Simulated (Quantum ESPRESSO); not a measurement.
# LaCrAsO: parallel and opposed starts, part 2 of 2

Wanted: the moments of LaCrAsO and the energy of each order that was tried.

Quantum ESPRESSO 7.5; PBE; plane waves with GBRV 1.5 PBE potentials, no spin-orbit coupling.

So far, absolute magnetization (μB): step 2 (run 1, typed as ferro ++) 5.44.

## (3) Run 2, typed as antiferro +−

Input file pw.in:

```
&CONTROL
  calculation = 'scf'
  prefix = 'pwscf'
  outdir = './tmp'
  pseudo_dir = './pseudo'
  disk_io = 'nowf'
/
&SYSTEM
  ibrav = 0
  celldm(1) = 8
  nat = 8
  ntyp = 5
  ecutwfc = 40
  ecutrho = 280
  nbnd = 48
  occupations = 'smearing'
  smearing = 'fd'
  degauss = 0.00367493
  nspin = 2
  starting_magnetization(1) = 0
  starting_magnetization(2) = 0.1786
  starting_magnetization(3) = -0.1786
  starting_magnetization(4) = 0
  starting_magnetization(5) = 0
/
&ELECTRONS
  conv_thr = 1.6d-08
  electron_maxstep = 150
  mixing_beta = 0.3
/
ATOMIC_SPECIES
La    138.9055 la_pbe_v1.uspp.F.UPF
Cr1    51.9961 cr_pbe_v1.5.uspp.F.UPF
Cr2    51.9961 cr_pbe_v1.5.uspp.F.UPF
As     74.9216 as_pbe_v1.uspp.F.UPF
O      15.9990 o_pbe_v1.2.uspp.F.UPF
CELL_PARAMETERS alat
   0.9545951518547    0.0000000000000    0.0000000000000
   0.0000000000000    0.9545951518547    0.0000000000000
   0.0000000000000    0.0000000000000    2.1227057342156
ATOMIC_POSITIONS crystal
La      0.5000000000    0.0000000000    0.1365000000
La      0.0000000000    0.5000000000    0.8635000000
Cr1     0.0000000000    0.0000000000    0.5000000000
Cr2     0.5000000000    0.5000000000    0.5000000000
As      0.5000000000    0.0000000000    0.6625000000
As      0.0000000000    0.5000000000    0.3375000000
O       0.0000000000    0.0000000000    0.0000000000
O       0.5000000000    0.5000000000    0.0000000000
K_POINTS automatic
8 8 4 0 0 0
```

Started as:

```sh
$ OMP_NUM_THREADS=1 mpirun -n 4 pw.x -nk 4 -in pw.in > pw.out
```

Output:

```text
[banner, memory and clock lines left out]
Program PWSCF v.7.5 starts

     Message from routine setup:
     using ibrav=0 with symmetry is DISCOURAGED, use correct ibrav instead

     bravais-lattice index     =            0
     lattice parameter (alat)  =       8.0000  a.u.
     unit-cell volume          =     990.3717 (a.u.)^3
     number of atoms/cell      =            8
     number of atomic types    =            5
     number of electrons       =        72.00
     number of Kohn-Sham states=           48
     kinetic-energy cutoff     =      40.0000  Ry
     charge density cutoff     =     280.0000  Ry
     scf convergence threshold =      1.6E-08
     mixing beta               =       0.3000
     number of iterations used =            8  plain     mixing
     Exchange-correlation= SLA  PW   PBE  PBE
                           (   1   4   3   4   0   0   0)

     celldm(1)=   8.000000  celldm(2)=   0.000000  celldm(3)=   0.000000
     celldm(4)=   0.000000  celldm(5)=   0.000000  celldm(6)=   0.000000

     crystal axes: (cart. coord. in units of alat)
               a(1) = (   0.954595   0.000000   0.000000 )
               a(2) = (   0.000000   0.954595   0.000000 )
               a(3) = (   0.000000   0.000000   2.122706 )

     reciprocal axes: (cart. coord. in units 2 pi/alat)
               b(1) = (  1.047565  0.000000  0.000000 )
               b(2) = (  0.000000  1.047565  0.000000 )
               b(3) = (  0.000000  0.000000  0.471097 )

     PseudoPot. # 1 for La read from file:
     la_pbe_v1.uspp.F.UPF
     Pseudo is Ultrasoft + core correction, Zval = 11.0

     PseudoPot. # 2 for Cr read from file:
     cr_pbe_v1.5.uspp.F.UPF
     Pseudo is Ultrasoft + core correction, Zval = 14.0

     PseudoPot. # 3 for Cr read from file:
     cr_pbe_v1.5.uspp.F.UPF
     Pseudo is Ultrasoft + core correction, Zval = 14.0

     PseudoPot. # 4 for As read from file:
     as_pbe_v1.uspp.F.UPF
     Pseudo is Ultrasoft + core correction, Zval =  5.0

     PseudoPot. # 5 for O  read from file:
     o_pbe_v1.2.uspp.F.UPF
     Pseudo is Ultrasoft + core correction, Zval =  6.0

     atomic species   valence    mass     pseudopotential
     La               11.00   138.90550     La( 1.00)
     Cr1              14.00    51.99610     Cr( 1.00)
     Cr2              14.00    51.99610     Cr( 1.00)
     As                5.00    74.92160     As( 1.00)
     O                 6.00    15.99900     O ( 1.00)

     Starting magnetic structure
     atomic species   magnetization
     La              0.000
     Cr1             0.179
     Cr2            -0.179
     As              0.000
     O               0.000

      8 Sym. Ops. (no inversion) found

   Cartesian axes

     site n.     atom                  positions (alat units)
         1        La     tau(   1) = (   0.4772976   0.0000000   0.2897493  )
         2        La     tau(   2) = (   0.0000000   0.4772976   1.8329564  )
         3        Cr1    tau(   3) = (   0.0000000   0.0000000   1.0613529  )
         4        Cr2    tau(   4) = (   0.4772976   0.4772976   1.0613529  )
         5        As     tau(   5) = (   0.4772976   0.0000000   1.4062925  )
         6        As     tau(   6) = (   0.0000000   0.4772976   0.7164132  )
         7        O      tau(   7) = (   0.0000000   0.0000000   0.0000000  )
         8        O      tau(   8) = (   0.4772976   0.4772976   0.0000000  )

     number of k points=    45  Fermi-Dirac smearing, width (Ry)=  0.0037
                       cart. coord. in units 2pi/alat
        k(    1) = (   0.0000000   0.0000000   0.0000000), wk =   0.0039062
        k(    2) = (   0.0000000   0.0000000   0.1177742), wk =   0.0078125
        k(    3) = (   0.0000000   0.0000000  -0.2355484), wk =   0.0039062
        k(    4) = (   0.0000000   0.1309456   0.0000000), wk =   0.0156250
        k(    5) = (   0.0000000   0.1309456   0.1177742), wk =   0.0312500
        [... 40 further k-points ...]

     Dense  grid:    78387 G-vectors     FFT dimensions: (  45,  45,  96)

     Smooth grid:    33913 G-vectors     FFT dimensions: (  32,  32,  72)

     Check: negative core charge=   -0.000002
     Generating pointlists ...
     new r_m :   0.2303 (alat units)  1.8426 (a.u.) for type    1
     new r_m :   0.2429 (alat units)  1.9434 (a.u.) for type    2
     new r_m :   0.2429 (alat units)  1.9434 (a.u.) for type    3
     new r_m :   0.2429 (alat units)  1.9434 (a.u.) for type    4
     new r_m :   0.2303 (alat units)  1.8426 (a.u.) for type    5

     Initial potential from superposition of free atoms

     starting charge      69.9353, renormalised to      72.0000

     negative rho (up, down):  7.264E-02 7.233E-02
     Starting wfcs are   76 randomized atomic wfcs

     Self-consistent Calculation

     iteration #  1     ecut=    40.00 Ry     beta= 0.30
     Davidson diagonalization with overlap
     ethr =  1.00E-02,  avg # of iterations =  5.5

     negative rho (up, down):  7.037E-02 7.036E-02

     total energy              =    -665.62329528 Ry
     estimated scf accuracy    <      77.90538519 Ry

     total magnetization       =    -0.00 Bohr mag/cell
     absolute magnetization    =     1.53 Bohr mag/cell

     iteration #  2     ecut=    40.00 Ry     beta= 0.30
     Davidson diagonalization with overlap
     ethr =  1.00E-02,  avg # of iterations =  9.3

     negative rho (up, down):  5.012E-04 4.146E-04

     total energy              =    -671.76775764 Ry
     estimated scf accuracy    <     567.57320739 Ry

     total magnetization       =     0.10 Bohr mag/cell
     absolute magnetization    =     5.97 Bohr mag/cell

     [... further iterations left out ...]

     iteration # 26     ecut=    40.00 Ry     beta= 0.30
     Davidson diagonalization with overlap
     ethr =  3.01E-10,  avg # of iterations =  2.4

     negative rho (up, down):  5.159E-02 5.062E-02

     total energy              =    -702.02753836 Ry
     estimated scf accuracy    <       0.00000004 Ry

     total magnetization       =    -0.00 Bohr mag/cell
     absolute magnetization    =     5.95 Bohr mag/cell

     iteration # 27     ecut=    40.00 Ry     beta= 0.30
     Davidson diagonalization with overlap
     ethr =  5.26E-11,  avg # of iterations =  4.0

     negative rho (up, down):  5.159E-02 5.062E-02

     Magnetic moment per site  (integrated on atomic sphere of radius R)
     atom   1 (R=0.230)  charge=  6.1727  magn= -0.0000
     atom   2 (R=0.230)  charge=  6.1727  magn= -0.0000
     atom   3 (R=0.243)  charge= 12.1139  magn=  2.4714
     atom   4 (R=0.243)  charge= 12.1141  magn= -2.4718
     atom   5 (R=0.243)  charge=  2.8768  magn=  0.0000
     atom   6 (R=0.243)  charge=  2.8768  magn=  0.0000
     atom   7 (R=0.230)  charge=  6.2790  magn= -0.0082
     atom   8 (R=0.230)  charge=  6.2794  magn=  0.0082

     End of self-consistent calculation

     [... lines left out ...]
     the Fermi energy is    11.4416 ev

!    total energy              =    -702.02753837 Ry
     estimated scf accuracy    <          3.7E-09 Ry
     smearing contrib. (-TS)   =      -0.00240870 Ry
     internal energy E=F+TS    =    -702.02512967 Ry

     The total energy is F=E-TS. E is the sum of the following terms:
     one-electron contribution =    -267.97050231 Ry
     hartree contribution      =     169.64957410 Ry
     xc contribution           =    -221.85324320 Ry
     ewald contribution        =    -381.85095826 Ry

     total magnetization       =    -0.00 Bohr mag/cell
     absolute magnetization    =     5.95 Bohr mag/cell

     convergence has been achieved in  27 iterations
```

Wall time 3.7 min (4 MPI ranks of Intel Xeon Platinum 8375C at 2.90GHz (Ice Lake), shared host); peak memory 1.6 GiB; 15 min of CPU time.

Spin moment in the atom's sphere by atom:

| atom | spin moment in the atom's sphere (μB) |
| --- | --- |
| La1 | 0.00 |
| La2 | 0.00 |
| Cr3 | 2.47 |
| Cr4 | -2.47 |
| As5 | 0.00 |
| As6 | 0.00 |
| O7 | -0.01 |
| O8 | 0.01 |

Read from the output:

```
smearing term TS       : 0.03277 eV
magnetization          : 0 μB
absolute magnetization : 5.953 μB
final state            : antiferromagnetic
```

Spin density in the ac plane at fractional y = 0.000, with atoms of La and Cr and As and O within 0.2 Å of it.

Ten even steps from '0' (0.0 e/Å³) to '9' (2.9 e/Å³), each cell a mean:
```
00000000000000
00000000000000
00000000000000
00000000000000
00000000000000
00000000000000
00000000000000
00000000000000
00000000000000
10000000000001
52000000000014
96100000000149
84100000000137
21000000000012
00000000000000
00000000000000
00000000000000
00000000000000
00000000000000
00000000000000
00000000000000
00000000000000
00000000000000
00000000000000
```
Columns run along a (4.0 Å), rows up along c (9.0 Å). Atoms in or near the plane, at fractional coordinates: La at (0.50, 0.14), Cr at (0.00, 0.50), As at (0.50, 0.66), O at (0.00, 0.00).

Valence density in the ac plane at fractional y = 0.000, with atoms of La and Cr and As and O within 0.2 Å of it. It is the smooth field of the valence electrons, not physical close to the nuclei.

Ten steps, logarithmic in the rise over the least value, from '_' (-1 e/Å³) to '@' (13 e/Å³), each cell a mean:
```
%%##++================++**%%
**++====================++**
============================
============================
============================
============++++++==========
========++++====++++========
========++==++**==++++======
========++==++++==++++======
++++====++++++==++++====++++
@@##++================++##%%
@@@@**++==============**%%@@
@@@@**================++%%@@
##**++==================++**
============================
============================
============================
============++++============
========++++******++========
======++****++++****++======
======++****::__++**++======
++++==++****++++****++==++++
##**++++++++******++++++**##
%%##**++====++++======++##%%
```
Columns run along a (4.0 Å), rows up along c (9.0 Å). Atoms in or near the plane, at fractional coordinates: La at (0.50, 0.14), Cr at (0.00, 0.50), As at (0.50, 0.66), O at (0.00, 0.00).

## (4) Run 3 (no spin polarisation)

pw.in: that of step 3 with these lines changed.

```diff
@@ -11,3 +11,3 @@
   nat = 8
-  ntyp = 5
+  ntyp = 4
   ecutwfc = 40
@@ -18,8 +18,2 @@
   degauss = 0.00367493
-  nspin = 2
-  starting_magnetization(1) = 0
-  starting_magnetization(2) = 0.1786
-  starting_magnetization(3) = -0.1786
-  starting_magnetization(4) = 0
-  starting_magnetization(5) = 0
 /
@@ -32,4 +26,3 @@
 La    138.9055 la_pbe_v1.uspp.F.UPF
-Cr1    51.9961 cr_pbe_v1.5.uspp.F.UPF
-Cr2    51.9961 cr_pbe_v1.5.uspp.F.UPF
+Cr     51.9961 cr_pbe_v1.5.uspp.F.UPF
 As     74.9216 as_pbe_v1.uspp.F.UPF
@@ -43,4 +36,4 @@
 La      0.0000000000    0.5000000000    0.8635000000
-Cr1     0.0000000000    0.0000000000    0.5000000000
-Cr2     0.5000000000    0.5000000000    0.5000000000
+Cr      0.0000000000    0.0000000000    0.5000000000
+Cr      0.5000000000    0.5000000000    0.5000000000
 As      0.5000000000    0.0000000000    0.6625000000
```

Output:

```text
     [... lines left out ...]
Program PWSCF v.7.5 starts
     [... lines left out ...]
     number of atoms/cell      =            8
     [... lines left out ...]
     number of electrons       =        72.00
     number of Kohn-Sham states=           48
     kinetic-energy cutoff     =      40.0000  Ry
     charge density cutoff     =     280.0000  Ry
     scf convergence threshold =      1.6E-08
     [... lines left out ...]
     16 Sym. Ops., with inversion, found ( 8 have fractional translation)
     [... lines left out ...]
     number of k points=    45  Fermi-Dirac smearing, width (Ry)=  0.0037
     [... lines left out ...]
     iteration # 22     ecut=    40.00 Ry     beta= 0.30
     [... lines left out ...]
     the Fermi energy is    11.4586 ev
!    total energy              =    -701.96465168 Ry
     estimated scf accuracy    <          4.1E-10 Ry
     smearing contrib. (-TS)   =      -0.00578889 Ry
     [... lines left out ...]
     convergence has been achieved in  22 iterations
```

Elapsed: 1.9 min, on 4 MPI ranks; peak memory 1.3 GiB; 7.7 min of CPU time.

Numbers from this step:

```yaml
smearing_term_ts: 0.07876 eV
final_state: non-magnetic (no spin polarisation)
```

## (5) Ranking

An order is kept where moments of 0.15 μB or more survive with the typed signs; meshes match where a doubled cell samples the same k points as the first cell.

Orders:

| start | final state | typed order kept | energy over the lowest (meV a seeded atom) | largest site moment (μB) | net moment (μB a cell of the first run) | mesh matched | CPU time (s) |
| --- | --- | --- | --- | --- | --- | --- | --- |
| ferro ++ | ferromagnetic | yes | 130.2 | 2.241 | 4.808 | yes | 948.7 |
| antiferro +- | antiferromagnetic | yes | 0 | 2.472 | 0 | yes | 889.9 |
| no spin polarisation | non-magnetic | - | 427.8 | 0 | 0 | yes | 461.1 |

## (6) What came out

```json
{
 "lowest state found": "antiferromagnetic (from antiferro +-)",
 "largest site moment": "2.47 μB",
 "next state with moments": "ferromagnetic, 130 meV a seeded atom higher",
 "state without moments": "428 meV a seeded atom higher"
}
```

This is the lowest of 3 collinear or spinless starts, no proof of the ground state. No Hubbard term acts here. In such compounds local and semilocal functionals without one often delocalise the d electrons, and can shrink or lose moments and miss the size, sign and order of the couplings. The smearing term is large for its width, so states at the Fermi level are partly filled: at this level the cell is a metal or has a gap of a few widths at most.

[Logs and program files are shortened in this print: banners, set-up blocks, solver, clock and traceback lines can be left out without a mark of their own.]

[Logs are printed without paths, hosts, clocks, repeated set-up lines and the standing remarks that a program may print on its own settings, such as how far it seeks lower states.]

[Hosts, paths, dates, database ids (printed as entryN), source tags and the programs' standing remarks are cut or masked in the printed files.]

[Where a cell is said to come from a database of computed structures, the database is the Materials Project.]
